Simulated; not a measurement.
# Magnetic state of PrSn3 from several starts

A self-consistent run ends on one state, which hangs on the start. Several orders of PrSn3 are therefore started and their energies compared.

Method: PBE with U = 6 eV on Pr f; plane-wave spin-polarised DFT, collinear, default PAW files, self-consistent single point.

This is a report of a sequence of runs, with most program output left out.

In doubt: a part-filled 4f shell, where there is one, can sit in one of many states (steps 2, 3, 4, 5), so energies may not be the lowest and differences between runs may mislead; couplings from runs with rigid moments are approximate, which bears on exchange couplings and what follows from them; derivatives with an open 4f shell can jump between states (in some of the runs), which bears on exchange couplings and what follows from them.

## Step 1: Set-up

The structure is cubic, space group Pm-3m (No. 221). The conventional cell has a = 4.716 Å, b = 4.716 Å, c = 4.716 Å, α = 90.00°, β = 90.00°, γ = 90.00°. Nearest to Pr lie 12 Sn at 3.33 Å. Nearest to Sn lie 4 Pr at 3.33 Å and 8 Sn at 3.33 Å. Farther neighbours are not listed.

## Step 2: Start 1: ferro +

The first start has every moment pointing the same way.

input.yaml reads:

```yaml
crystal:
  lattice:
    - [4.716, 0.0, 0.0]
    - [0.0, 4.716, 0.0]
    - [0.0, 0.0, 4.716]
  atoms:
    - { symbol: Pr, position: [0.0, 0.0, 0.0], spin: 2.0 }
    - { symbol: Sn, position: [0.0, 0.5, 0.5] }
    - { symbol: Sn, position: [0.5, 0.0, 0.5] }
    - { symbol: Sn, position: [0.5, 0.5, 0.0] }
magnetization:
  spin_polarized: true
kpoints:
  mp_grid: { grid: [8, 8, 8] }
hamiltonian:
  xc: pbe
  hubbard: { sites: [{ species: Pr, l: f, u_eff: 6.0 }] }
scf:
  occupations: { method: fermi_dirac, width: 0.15 }
  lower_state_search: "off"
checkpoint:
  write: ground.run
  compress: false
  write_wavefunctions: false
  write_every: 100000
```

On the command line:

```bash
$ dft run input.yaml --threads 2 --pin off --max-ram 5120MiB --backend cpu --events-out ev --progress --plain --runs-dir out
```

Elapsed: 26 s, on 2 threads of Arm Neoverse V2, shared host; peak memory 0.56 GiB; 50 s of CPU time.

Site moment by atom:

```
atom  site moment (μB)
 Pr1              2.59
 Sn2              0.00
 Sn3              0.00
 Sn4              0.00
```

The run ends ferromagnetic, with moments up to 2.59 μB.

## Step 3: Order 2, typed as antiferro q=(0,1/2,1/2) +−

Wavevectors q are in fractions of the reciprocal vectors of the first cell as typed.

Now an order with opposed moments, at the same cutoff and smearing.

The cell is doubled to 8 atoms to hold this order.

input.yaml, the sections that differ from step 2:

```yaml
crystal:
  lattice:
    - [4.716, 0.0, 0.0]
    - [0.0, 9.432, 0.0]
    - [0.0, 4.716, 4.716]
  atoms:
    - { symbol: Pr, position: [0.0, 0.0, 0.0], spin: 2.0 }
    - { symbol: Pr, position: [0.0, 0.5, 0.0], spin: -2.0 }
    - { symbol: Sn, position: [0.0, 0.0, 0.5] }
    - { symbol: Sn, position: [0.0, 0.5, 0.5] }
    - { symbol: Sn, position: [0.5, 0.75, 0.5] }
    - { symbol: Sn, position: [0.5, 0.25, 0.5] }
    - { symbol: Sn, position: [0.5, 0.25, 0.0] }
    - { symbol: Sn, position: [0.5, 0.75, 0.0] }
kpoints:
  mp_grid: { grid: [8, 4, 8] }
# magnetization, hamiltonian, scf, checkpoint: as in step 2
```

The job ended after 83 s (2 threads; peak memory 1.4 GiB; 2.8 min of CPU time).

Site moment by atom:

```
atom  site moment (μB)
 Pr1              2.61
 Pr2             -2.61
 Sn3              0.00
 Sn4              0.00
 Sn5              0.00
 Sn6              0.00
 Sn7              0.00
 Sn8              0.00
```

The run ends antiferromagnetic, with moments up to 2.61 μB, 3.05 meV an atom below the first run in free energy.

## Step 4: Run 3 (antiferro q=(0,0,1/2) +−)

The density is converged from the given moments; the state reached depends on that start.

This order needs a doubled cell of 8 atoms.

This run holds the same structure in another cell (b 9.432 → 4.716 Å, c 6.669 → 9.432 Å, α 45.0 → 90.0°).

input.yaml, the sections that differ from step 3:

```yaml
crystal:
  lattice:
    - [4.716, 0.0, 0.0]
    - [0.0, 4.716, 0.0]
    - [0.0, 0.0, 9.432]
  atoms:
    - { symbol: Pr, position: [0.0, 0.0, 0.0], spin: 2.0 }
    - { symbol: Pr, position: [0.0, 0.0, 0.5], spin: -2.0 }
    - { symbol: Sn, position: [0.0, 0.5, 0.25] }
    - { symbol: Sn, position: [0.0, 0.5, 0.75] }
    - { symbol: Sn, position: [0.5, 0.0, 0.25] }
    - { symbol: Sn, position: [0.5, 0.0, 0.75] }
    - { symbol: Sn, position: [0.5, 0.5, 0.0] }
    - { symbol: Sn, position: [0.5, 0.5, 0.5] }
kpoints:
  mp_grid: { grid: [8, 8, 4] }
# magnetization, hamiltonian, scf, checkpoint: as in step 3
```

The job ended after 76 s (2 threads; peak memory 1.3 GiB; 2.5 min of CPU time).

Site moment by atom:

```
atom  site moment (μB)
 Pr1              2.62
 Pr2             -2.62
 Sn3              0.00
 Sn4              0.00
 Sn5              0.00
 Sn6              0.00
 Sn7              0.01
 Sn8             -0.01
```

The run ends antiferromagnetic, with moments up to 2.62 μB, 4.83 meV an atom below the first run in free energy.

## Step 5: Order 4, typed as antiferro q=(1/2,1/2,1/2) +−

The cell is doubled to 8 atoms to hold this order.

This run holds the same structure in another cell (a 4.716 → 9.432 Å, b 4.716 → 6.669 Å, c 9.432 → 6.669 Å, α 90.0 → 60.0°, β 90.0 → 45.0°, γ 90.0 → 45.0°).

input.yaml, the sections that differ from step 4:

```yaml
crystal:
  lattice:
    - [9.432, 0.0, 0.0]
    - [4.716, 4.716, 0.0]
    - [4.716, 0.0, 4.716]
  atoms:
    - { symbol: Pr, position: [0.0, 0.0, 0.0], spin: 2.0 }
    - { symbol: Pr, position: [0.5, 0.0, 0.0], spin: -2.0 }
    - { symbol: Sn, position: [0.5, 0.5, 0.5] }
    - { symbol: Sn, position: [0.0, 0.5, 0.5] }
    - { symbol: Sn, position: [0.0, 0.0, 0.5] }
    - { symbol: Sn, position: [0.5, 0.0, 0.5] }
    - { symbol: Sn, position: [0.0, 0.5, 0.0] }
    - { symbol: Sn, position: [0.5, 0.5, 0.0] }
kpoints:
  mp_grid: { grid: [4, 8, 8] }
# magnetization, hamiltonian, scf, checkpoint: as in step 4
```

Run time: 33 s. Hardware: 2 threads; peak memory 0.91 GiB; 65 s of CPU time.

The run ends antiferromagnetic, with moments up to 2.60 μB, 1.65 meV an atom above the first run in free energy.

## Step 6: The states side by side

Lowest of the starts tried; no proof of the ground state. Ranking, by row:

```
                 typed order        final state  order kept  energy over the lowest (meV an atom)  energy (meV a magnetic atom)  largest moment (μB)  net moment (μB a cell)  atoms
    antiferro q=(0,0,1/2) +-  antiferromagnetic         yes                                     0                             0                2.619                       0      8
  antiferro q=(0,1/2,1/2) +-  antiferromagnetic         yes                                 1.781                         7.124                 2.61                       0      8
                     ferro +      ferromagnetic         yes                                 4.829                         19.32                2.588                   2.705      4
antiferro q=(1/2,1/2,1/2) +-  antiferromagnetic         yes                                  6.48                         25.92                2.598                       0      8
```

## Step 7: Check by the couplings

Couplings from a run on the lowest state (rigid moments), the nearest shells, then any above a tenth of the largest J:

```
 pair  distance (Å)  mean J (meV)  range within the shell (meV)
Pr–Pr          4.72         0.866                         0.056
Pr–Pr          6.67        -0.908                          0.24
Pr–Pr          8.17        -0.131                             0
Pr–Pr          9.43        -0.103                         0.055
```

With E = −Σ J e·e over ordered pairs, summed pair by pair out to 10.55 Å, the orders cost (meV a magnetic atom):

```
                 typed order  self-consistent  from the couplings
    antiferro q=(0,0,1/2) +-              0.0                 0.0
  antiferro q=(0,1/2,1/2) +-              7.1                 7.1
                     ferro +             19.3                15.1
antiferro q=(1/2,1/2,1/2) +-             25.9                21.9
```

## Step 8: What came out

| Item | Value |
| --- | --- |
| lowest state found | antiferromagnetic (typed antiferro q=(0,0,1/2) +−) |
| largest site moment in that state | 2.62 μB |
| net moment a cell in that state | 0 μB |
| next state | antiferromagnetic, 7.12 meV a magnetic atom higher |

Of the runs that finished, the antiferromagnetic state from the start «antiferro q=(0,0,1/2) +−» lies lowest, with moments up to 2.62 μB, 7.1 meV a magnetic atom below the next, another antiferromagnetic state. The moments on Pr change by no more than 2 % between the orders, so they keep their size. The couplings rank the orders as the self-consistent runs do; the largest miss is 4.21 meV, on an order at 19.3 meV. These are free energies at a smearing of 0.15 eV; extrapolated to zero width the step to the next state is 8.41 meV a magnetic atom.

What this leaves open: Only free energies at a smearing of 0.15 eV are compared; with states at the Fermi level the differences shift at zero width. Only 4 distinct collinear end states were compared; further patterns, canted and longer-period orders are not in the ranking. The cell is a database entry; whether it is the phase that this substance takes at low temperature was not checked, so the results belong to this structure alone. The program's own search for lower states was off in the run that this rests on. Open f shells have many stationary orbital fillings and no spin–orbit coupling acts here, so the state need not be the lowest and spin-only moments miss the orbital part.

[Logs and program files are shortened in this print: banners, set-up blocks, solver, clock and traceback lines can be left out without a mark of their own.]

[Logs are printed without paths, hosts, clocks, repeated set-up lines and the standing remarks that a program may print on its own settings, such as how far it seeks lower states.]

[Hosts, paths, dates, database ids (printed as entryN), source tags and the programs' standing remarks are cut or masked in the printed files.]

[Where a cell is said to come from a database of computed structures, the database is the Materials Project.]
